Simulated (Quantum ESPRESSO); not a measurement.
# Magnetic state of CrTe from several starts, part 2 of 2

Wanted: the moments of CrTe and the energy of each order that was tried.

Quantum ESPRESSO 7.5; PBEsol with U = 3.5 eV on Cr d (ortho-atomic projectors); plane waves with GBRV 1.5 PBEsol potentials, no spin-orbit coupling.

So far, absolute magnetization (μB): step 2 (run 1 (ferro ++)) 8.98.

**3. Run 2 (antiferro q=(0,1/2,0) +−−+)**

This order needs a doubled cell of 8 atoms. The wavevector q is in fractions of the reciprocal vectors of the crystal's primitive cell, as the cells of these inputs are built from it; moments change sign between cells as cos(2π q·R).

File pw.in:

```
&CONTROL
  calculation = 'scf'
  prefix = 'pwscf'
  outdir = './tmp'
  pseudo_dir = './pseudo'
  disk_io = 'nowf'
/
&SYSTEM
  ibrav = 0
  celldm(1) = 8
  nat = 8
  ntyp = 3
  ecutwfc = 40
  ecutrho = 280
  nbnd = 52
  occupations = 'smearing'
  smearing = 'fd'
  degauss = 0.00367493
  nspin = 2
  starting_magnetization(1) = 0.2143
  starting_magnetization(2) = -0.2143
  starting_magnetization(3) = 0
/
&ELECTRONS
  conv_thr = 1.6d-08
  electron_maxstep = 150
  mixing_beta = 0.3
/
ATOMIC_SPECIES
Cr1    51.9961 cr_pbesol_v1.5.uspp.F.UPF
Cr2    51.9961 cr_pbesol_v1.5.uspp.F.UPF
Te    127.6000 te_pbesol_v1.uspp.F.UPF
CELL_PARAMETERS alat
   0.9403749627669    0.0000000000000    0.0000000000000
  -0.9403749627669    1.6287772136941    0.0000000000000
   0.0000000000000    0.0000000000000    1.4671361200063
ATOMIC_POSITIONS crystal
Cr1     0.0000000000    0.0000000000    0.0000000000
Cr2     0.0000000000    0.5000000000    0.0000000000
Cr2     0.0000000000    0.0000000000    0.5000000000
Cr1     0.0000000000    0.5000000000    0.5000000000
Te      0.3333333333    0.3333333334    0.2500000000
Te      0.3333333333    0.8333333333    0.2500000000
Te      0.6666666667    0.1666666666    0.7500000000
Te      0.6666666667    0.6666666666    0.7500000000
K_POINTS automatic
8 4 4 0 0 0
HUBBARD {ortho-atomic}
U Cr1-3d 3.5000
U Cr2-3d 3.5000
```

Run with:

```
OMP_NUM_THREADS=1 mpirun -n 4 pw.x -nk 4 -in pw.in > pw.out
```

Output:

```text
[banner, memory and clock lines left out]
Program PWSCF v.7.5 starts

     Message from routine setup:
     using ibrav=0 with symmetry is DISCOURAGED, use correct ibrav instead

     bravais-lattice index     =            0
     lattice parameter (alat)  =       8.0000  a.u.
     unit-cell volume          =    1150.5437 (a.u.)^3
     number of atoms/cell      =            8
     number of atomic types    =            3
     number of electrons       =        80.00
     number of Kohn-Sham states=           52
     kinetic-energy cutoff     =      40.0000  Ry
     charge density cutoff     =     280.0000  Ry
     scf convergence threshold =      1.6E-08
     mixing beta               =       0.3000
     number of iterations used =            8  plain     mixing
     Exchange-correlation= SLA  PW   PSX  PSC
                           (   1   4  10   8   0   0   0)
     Hubbard projectors: ortho-atomic
     Hubbard parameters of DFT+U (Dudarev formulation) in eV:
     U(Cr1-3d) =  3.5000
     U(Cr2-3d) =  3.5000

     Internal variables: lda_plus_u =T, lda_plus_u_kind = 0

     Internal variables: orbital_resolved =F, hub_pot_fix =F, apply_U = F

     celldm(1)=   8.000000  celldm(2)=   0.000000  celldm(3)=   0.000000
     celldm(4)=   0.000000  celldm(5)=   0.000000  celldm(6)=   0.000000

     crystal axes: (cart. coord. in units of alat)
               a(1) = (   0.940375   0.000000   0.000000 )
               a(2) = (  -0.940375   1.628777   0.000000 )
               a(3) = (   0.000000   0.000000   1.467136 )

     reciprocal axes: (cart. coord. in units 2 pi/alat)
               b(1) = (  1.063406  0.613958 -0.000000 )
               b(2) = (  0.000000  0.613958  0.000000 )
               b(3) = (  0.000000 -0.000000  0.681600 )

     PseudoPot. # 1 for Cr read from file:
     cr_pbesol_v1.5.uspp.F.UPF
     Pseudo is Ultrasoft + core correction, Zval = 14.0

     PseudoPot. # 2 for Cr read from file:
     cr_pbesol_v1.5.uspp.F.UPF
     Pseudo is Ultrasoft + core correction, Zval = 14.0

     PseudoPot. # 3 for Te read from file:
     te_pbesol_v1.uspp.F.UPF
     Pseudo is Ultrasoft + core correction, Zval =  6.0

     atomic species   valence    mass     pseudopotential
     Cr1              14.00    51.99610     Cr( 1.00)
     Cr2              14.00    51.99610     Cr( 1.00)
     Te                6.00   127.60000     Te( 1.00)

     Starting magnetic structure
     atomic species   magnetization
     Cr1             0.214
     Cr2            -0.214
     Te              0.000

      8 Sym. Ops., with inversion, found ( 4 have fractional translation)

   Cartesian axes

     site n.     atom                  positions (alat units)
         1        Cr1    tau(   1) = (   0.0000000   0.0000000   0.0000000  )
         2        Cr2    tau(   2) = (  -0.4701875   0.8143886   0.0000000  )
         3        Cr2    tau(   3) = (   0.0000000   0.0000000   0.7335681  )
         4        Cr1    tau(   4) = (  -0.4701875   0.8143886   0.7335681  )
         5        Te     tau(   5) = (  -0.0000000   0.5429257   0.3667840  )
         6        Te     tau(   6) = (  -0.4701875   1.3573143   0.3667840  )
         7        Te     tau(   7) = (   0.4701875   0.2714629   1.1003521  )
         8        Te     tau(   8) = (   0.0000000   1.0858515   1.1003521  )

     number of k points=    39  Fermi-Dirac smearing, width (Ry)=  0.0037
                       cart. coord. in units 2pi/alat
        k(    1) = (   0.0000000   0.0000000   0.0000000), wk =   0.0078125
        k(    2) = (   0.0000000   0.0000000   0.1704000), wk =   0.0156250
        k(    3) = (   0.0000000   0.0000000  -0.3408000), wk =   0.0078125
        k(    4) = (   0.0000000   0.1534894   0.0000000), wk =   0.0156250
        k(    5) = (   0.0000000   0.1534894   0.1704000), wk =   0.0312500
        [... 34 further k-points ...]

     Dense  grid:    90923 G-vectors     FFT dimensions: (  45,  90,  64)

     Smooth grid:    39293 G-vectors     FFT dimensions: (  32,  64,  48)

     Check: negative core charge=   -0.000002
     Generating pointlists ...
     new r_m :   0.2703 (alat units)  2.1622 (a.u.) for type    1
     new r_m :   0.2703 (alat units)  2.1622 (a.u.) for type    2
     new r_m :   0.2703 (alat units)  2.1622 (a.u.) for type    3

     Initial potential from superposition of free atoms

     starting charge      75.9991, renormalised to      80.0000

     negative rho (up, down):  2.706E-03 2.706E-03

     STARTING HUBBARD OCCUPATIONS:

     =================== HUBBARD OCCUPATIONS ===================
     ------------------------ ATOM    1 ------------------------
     Tr[ns(  1)] (up, down, total) =   3.40000  0.00000  3.40000
     Atomic magnetic moment for atom   1 =   3.40000
     [... lines left out ...]
     ------------------------ ATOM    2 ------------------------
     Tr[ns(  2)] (up, down, total) =   0.00000  3.40000  3.40000
     Atomic magnetic moment for atom   2 =  -3.40000
     [... lines left out ...]
     ------------------------ ATOM    3 ------------------------
     Tr[ns(  3)] (up, down, total) =   0.00000  3.40000  3.40000
     Atomic magnetic moment for atom   3 =  -3.40000
     [... lines left out ...]
     ------------------------ ATOM    4 ------------------------
     Tr[ns(  4)] (up, down, total) =   3.40000  0.00000  3.40000
     Atomic magnetic moment for atom   4 =   3.40000
     [... lines left out ...]
     Number of occupied Hubbard levels =   13.6000

     Atomic wfc used for Hubbard projectors are orthogonalized

     Starting wfcs are   56 randomized atomic wfcs

     Self-consistent Calculation

     iteration #  1     ecut=    40.00 Ry     beta= 0.30
     Davidson diagonalization with overlap
     ethr =  1.00E-02,  avg # of iterations =  5.4

     =================== HUBBARD OCCUPATIONS ===================
     ------------------------ ATOM    1 ------------------------
     Tr[ns(  1)] (up, down, total) =   3.64650  0.29121  3.93771
     Atomic magnetic moment for atom   1 =   3.35528
     [... lines left out ...]
     ------------------------ ATOM    2 ------------------------
     Tr[ns(  2)] (up, down, total) =   0.29110  3.64422  3.93532
     Atomic magnetic moment for atom   2 =  -3.35311
     [... lines left out ...]
     ------------------------ ATOM    3 ------------------------
     Tr[ns(  3)] (up, down, total) =   0.29110  3.64422  3.93532
     Atomic magnetic moment for atom   3 =  -3.35311
     [... lines left out ...]
     ------------------------ ATOM    4 ------------------------
     Tr[ns(  4)] (up, down, total) =   3.64650  0.29121  3.93771
     Atomic magnetic moment for atom   4 =   3.35528
     [... lines left out ...]
     Number of occupied Hubbard levels =   15.7461

     negative rho (up, down):  2.938E-03 2.939E-03

     total energy              =    -805.79134878 Ry
     estimated scf accuracy    <       3.34896227 Ry

     total magnetization       =     0.00 Bohr mag/cell
     absolute magnetization    =    13.86 Bohr mag/cell

     iteration #  2     ecut=    40.00 Ry     beta= 0.30
     Davidson diagonalization with overlap
     ethr =  4.19E-03,  avg # of iterations =  2.5

     negative rho (up, down):  2.673E-03 2.671E-03

     total energy              =    -806.69126131 Ry
     estimated scf accuracy    <       0.44876694 Ry

     total magnetization       =    -0.01 Bohr mag/cell
     absolute magnetization    =    16.95 Bohr mag/cell

     [... further iterations left out ...]

     iteration # 16     ecut=    40.00 Ry     beta= 0.30
     Davidson diagonalization with overlap
     ethr =  5.61E-11,  avg # of iterations =  4.1

     negative rho (up, down):  1.040E-02 1.040E-02

     total energy              =    -806.80080514 Ry
     estimated scf accuracy    <       0.00000003 Ry

     total magnetization       =    -0.00 Bohr mag/cell
     absolute magnetization    =    17.31 Bohr mag/cell

     iteration # 17     ecut=    40.00 Ry     beta= 0.30
     Davidson diagonalization with overlap
     ethr =  3.24E-11,  avg # of iterations =  1.6

     negative rho (up, down):  1.040E-02 1.040E-02

     Magnetic moment per site  (integrated on atomic sphere of radius R)
     atom   1 (R=0.270)  charge= 12.6311  magn=  3.8140
     atom   2 (R=0.270)  charge= 12.6311  magn= -3.8140
     atom   3 (R=0.270)  charge= 12.6311  magn= -3.8140
     atom   4 (R=0.270)  charge= 12.6311  magn=  3.8140
     atom   5 (R=0.270)  charge=  3.4523  magn=  0.0000
     atom   6 (R=0.270)  charge=  3.4523  magn=  0.0000
     atom   7 (R=0.270)  charge=  3.4523  magn=  0.0000
     atom   8 (R=0.270)  charge=  3.4523  magn=  0.0000

     End of self-consistent calculation

     =================== HUBBARD OCCUPATIONS ===================
     ------------------------ ATOM    1 ------------------------
     Tr[ns(  1)] (up, down, total) =   4.39858  0.26737  4.66595
     Atomic magnetic moment for atom   1 =   4.13122
     [... lines left out ...]
     ------------------------ ATOM    2 ------------------------
     Tr[ns(  2)] (up, down, total) =   0.26737  4.39856  4.66593
     Atomic magnetic moment for atom   2 =  -4.13119
     [... lines left out ...]
     ------------------------ ATOM    3 ------------------------
     Tr[ns(  3)] (up, down, total) =   0.26737  4.39856  4.66593
     Atomic magnetic moment for atom   3 =  -4.13119
     [... lines left out ...]
     ------------------------ ATOM    4 ------------------------
     Tr[ns(  4)] (up, down, total) =   4.39858  0.26737  4.66595
     Atomic magnetic moment for atom   4 =   4.13122
     [... lines left out ...]
     Number of occupied Hubbard levels =   18.6637

     [... lines left out ...]
     the Fermi energy is    10.8023 ev

!    total energy              =    -806.80080515 Ry
     estimated scf accuracy    <          4.8E-09 Ry
     smearing contrib. (-TS)   =      -0.00252225 Ry
     internal energy E=F+TS    =    -806.79828290 Ry

     The total energy is F=E-TS. E is the sum of the following terms:
     one-electron contribution =    -442.43949517 Ry
     hartree contribution      =     252.98675611 Ry
     xc contribution           =    -148.00764893 Ry
     ewald contribution        =    -469.71492451 Ry
     Hubbard energy            =       0.37702959 Ry

     total magnetization       =     0.00 Bohr mag/cell
     absolute magnetization    =    17.31 Bohr mag/cell

     convergence has been achieved in  17 iterations
```

Elapsed: 3.4 min, on 4 MPI ranks of Intel Xeon at 2.70GHz, shared host; peak memory 1.4 GiB.

Spin moment in the atom's sphere by atom:

```tsv
atom	spin moment in the atom's sphere (μB)
Cr1	3.81
Cr2	-3.81
Cr3	-3.81
Cr4	3.81
Te5	0.00
Te6	0.00
Te7	0.00
Te8	0.00
```

Numbers from this step:

- smearing term TS: 0.03432 eV
- magnetization: 0 μB
- absolute magnetization: 17.31 μB
- final state: antiferromagnetic

**4. Start 3: antiferro +−**

File pw.in:

```
&CONTROL
  calculation = 'scf'
  prefix = 'pwscf'
  outdir = './tmp'
  pseudo_dir = './pseudo'
  disk_io = 'nowf'
/
&SYSTEM
  ibrav = 0
  celldm(1) = 8
  nat = 4
  ntyp = 3
  ecutwfc = 40
  ecutrho = 280
  nbnd = 28
  occupations = 'smearing'
  smearing = 'fd'
  degauss = 0.00367493
  nspin = 2
  starting_magnetization(1) = 0.2143
  starting_magnetization(2) = -0.2143
  starting_magnetization(3) = 0
/
&ELECTRONS
  conv_thr = 8d-09
  electron_maxstep = 150
  mixing_beta = 0.3
/
ATOMIC_SPECIES
Cr1    51.9961 cr_pbesol_v1.5.uspp.F.UPF
Cr2    51.9961 cr_pbesol_v1.5.uspp.F.UPF
Te    127.6000 te_pbesol_v1.uspp.F.UPF
CELL_PARAMETERS alat
   0.9403749627669    0.0000000000000    0.0000000000000
  -0.4701874813834    0.8143886068470    0.0000000000000
   0.0000000000000    0.0000000000000    1.4671361200063
ATOMIC_POSITIONS crystal
Cr1     0.0000000000    0.0000000000    0.0000000000
Cr2     0.0000000000    0.0000000000    0.5000000000
Te      0.3333333333    0.6666666667    0.2500000000
Te      0.6666666667    0.3333333333    0.7500000000
K_POINTS automatic
8 8 4 0 0 0
HUBBARD {ortho-atomic}
U Cr1-3d 3.5000
U Cr2-3d 3.5000
```

Output:

```text
     [... lines left out ...]
Program PWSCF v.7.5 starts
     [... lines left out ...]
     number of atoms/cell      =            4
     [... lines left out ...]
     number of electrons       =        40.00
     number of Kohn-Sham states=           28
     kinetic-energy cutoff     =      40.0000  Ry
     charge density cutoff     =     280.0000  Ry
     scf convergence threshold =      8.0E-09
     [... lines left out ...]
     12 Sym. Ops., with inversion, found
     [... lines left out ...]
     number of k points=    35  Fermi-Dirac smearing, width (Ry)=  0.0037
     [... lines left out ...]
     iteration # 14     ecut=    40.00 Ry     beta= 0.30
     [... lines left out ...]
     Magnetic moment per site  (integrated on atomic sphere of radius R)
     atom   1 (R=0.270)  charge= 12.6268  magn=  3.8038
     atom   2 (R=0.270)  charge= 12.6268  magn= -3.8037
     atom   3 (R=0.270)  charge=  3.4390  magn=  0.0000
     atom   4 (R=0.270)  charge=  3.4390  magn=  0.0000
     [... lines left out ...]
     Tr[ns(  1)] (up, down, total) =   4.38183  0.27957  4.66140
     [... lines left out ...]
     Tr[ns(  2)] (up, down, total) =   0.27964  4.38175  4.66139
     [... lines left out ...]
     the Fermi energy is    10.7243 ev
!    total energy              =    -403.38206863 Ry
     estimated scf accuracy    <          5.3E-09 Ry
     smearing contrib. (-TS)   =      -0.00258223 Ry
     [... lines left out ...]
     total magnetization       =     0.00 Bohr mag/cell
     absolute magnetization    =     8.51 Bohr mag/cell
     convergence has been achieved in  14 iterations
```

It took 30 s on 4 MPI ranks; peak memory 0.58 GiB; 2 min of CPU time.

Spin moment in the atom's sphere by atom:

```tsv
atom	spin moment in the atom's sphere (μB)
Cr1	3.80
Cr2	-3.80
Te3	0.00
Te4	0.00
```

Numbers from this step:

```
smearing term TS       : 0.03513 eV
magnetization          : 0 μB
absolute magnetization : 8.512 μB
final state            : antiferromagnetic
```

**5. Run 4, typed as antiferro q=(0,0,1/2) +−+−**

The cell is doubled to 8 atoms to hold this order.

pw.in: that of step 4 with these lines changed.

```diff
@@ -10,3 +10,3 @@
   celldm(1) = 8
-  nat = 4
+  nat = 8
   ntyp = 3
@@ -14,3 +14,3 @@
   ecutrho = 280
-  nbnd = 28
+  nbnd = 52
   occupations = 'smearing'
@@ -24,3 +24,3 @@
 &ELECTRONS
-  conv_thr = 8d-09
+  conv_thr = 1.6d-08
   electron_maxstep = 150
@@ -35,3 +35,3 @@
   -0.4701874813834    0.8143886068470    0.0000000000000
-   0.0000000000000    0.0000000000000    1.4671361200063
+   0.0000000000000    0.0000000000000    2.9342722400127
 ATOMIC_POSITIONS crystal
@@ -39,6 +39,10 @@
 Cr2     0.0000000000    0.0000000000    0.5000000000
-Te      0.3333333333    0.6666666667    0.2500000000
-Te      0.6666666667    0.3333333333    0.7500000000
+Cr1     0.0000000000    0.0000000000    0.2500000000
+Cr2     0.0000000000    0.0000000000    0.7500000000
+Te      0.3333333333    0.6666666667    0.1250000000
+Te      0.3333333333    0.6666666667    0.6250000000
+Te      0.6666666667    0.3333333333    0.3750000000
+Te      0.6666666667    0.3333333333    0.8750000000
 K_POINTS automatic
-8 8 4 0 0 0
+8 8 2 0 0 0
 HUBBARD {ortho-atomic}
```

Output:

```text
     [... lines left out ...]
Program PWSCF v.7.5 starts
     [... lines left out ...]
     number of atoms/cell      =            8
     [... lines left out ...]
     number of electrons       =        80.00
     number of Kohn-Sham states=           52
     kinetic-energy cutoff     =      40.0000  Ry
     charge density cutoff     =     280.0000  Ry
     scf convergence threshold =      1.6E-08
     [... lines left out ...]
     12 Sym. Ops. (no inversion) found ( 6 have fractional translation)
     [... lines left out ...]
     number of k points=    20  Fermi-Dirac smearing, width (Ry)=  0.0037
     [... lines left out ...]
     iteration # 16     ecut=    40.00 Ry     beta= 0.30
     [... lines left out ...]
     Magnetic moment per site  (integrated on atomic sphere of radius R)
     atom   1 (R=0.270)  charge= 12.6339  magn=  3.8351
     atom   2 (R=0.270)  charge= 12.6339  magn= -3.8351
     atom   3 (R=0.270)  charge= 12.6339  magn=  3.8351
     atom   4 (R=0.270)  charge= 12.6339  magn= -3.8351
     atom   5 (R=0.270)  charge=  3.4403  magn= -0.1819
     atom   6 (R=0.270)  charge=  3.4402  magn=  0.1819
     atom   7 (R=0.270)  charge=  3.4608  magn=  0.0000
     atom   8 (R=0.270)  charge=  3.4608  magn=  0.0000
     [... lines left out ...]
     Tr[ns(  1)] (up, down, total) =   4.40501  0.26307  4.66808
     [... lines left out ...]
     Tr[ns(  2)] (up, down, total) =   0.26306  4.40500  4.66806
     [... lines left out ...]
     Tr[ns(  3)] (up, down, total) =   4.40501  0.26307  4.66808
     [... lines left out ...]
     Tr[ns(  4)] (up, down, total) =   0.26306  4.40500  4.66806
     [... lines left out ...]
     the Fermi energy is    10.9091 ev
!    total energy              =    -806.80054826 Ry
     estimated scf accuracy    <          6.0E-09 Ry
     smearing contrib. (-TS)   =      -0.00201172 Ry
     [... lines left out ...]
     total magnetization       =     0.00 Bohr mag/cell
     absolute magnetization    =    17.51 Bohr mag/cell
     convergence has been achieved in  16 iterations
```

It took 93 s on 4 MPI ranks; peak memory 1.2 GiB; 6.2 min of CPU time.

Numbers from this step:

```
smearing term TS       : 0.02737 eV
magnetization          : 0 μB
absolute magnetization : 17.51 μB
final state            : antiferromagnetic
largest moment         : 3.835 μB
```

**6. Energies of the orders**

An order is kept where moments of 0.15 μB or more survive with the typed signs; meshes match where a doubled cell samples the same k points as the first cell.

Orders:

```tsv
start	final state	typed order kept	energy over the lowest (meV a seeded atom)	largest site moment (μB)	net moment (μB a cell of the first run)	mesh matched	CPU time (s)
ferro ++	ferromagnetic	yes	0	3.867	8	yes	104.5
antiferro q=(0,1/2,0) +--+	antiferromagnetic	yes	120.1	3.814	0	yes	808.9
antiferro +-	antiferromagnetic	yes	244.8	3.804	0	yes	117.3
antiferro q=(0,0,1/2) +-+-	antiferromagnetic	yes	120.9	3.835	0	yes	371.9
```

**7. Occupations of the corrected shells in the lowest state**

Occupations of the Hubbard shells:

```tsv
block	type	shell	spin	electrons	occupation numbers
1	Cr	3d	up	4.428	0.786 0.786 0.947 0.954 0.954
1	Cr	3d	down	0.2414	0.018 0.018 0.025 0.090 0.090
2	Cr	3d	up	4.428	0.786 0.786 0.947 0.954 0.954
2	Cr	3d	down	0.2414	0.018 0.018 0.025 0.090 0.090
```

**8. Results**

```yaml
lowest_state_found: ferromagnetic (from ferro ++)
largest_site_moment: 3.87 μB
next_state_with_moments: antiferromagnetic, 120 meV a seeded atom higher
```

What this shows: This is the lowest of 4 collinear or spinless starts, no proof of the ground state. Degenerate orbitals of a corrected shell are partly filled. Whether a state of lower symmetry lies under this one was not tested; under a U it often does.

[Logs and program files are shortened in this print: banners, set-up blocks, solver, clock and traceback lines can be left out without a mark of their own.]

[Logs are printed without paths, hosts, clocks, repeated set-up lines and the standing remarks that a program may print on its own settings, such as how far it seeks lower states.]

[Hosts, paths, dates, database ids (printed as entryN), source tags and the programs' standing remarks are cut or masked in the printed files.]

[Where a cell is said to come from a database of computed structures, the database is the Materials Project.]
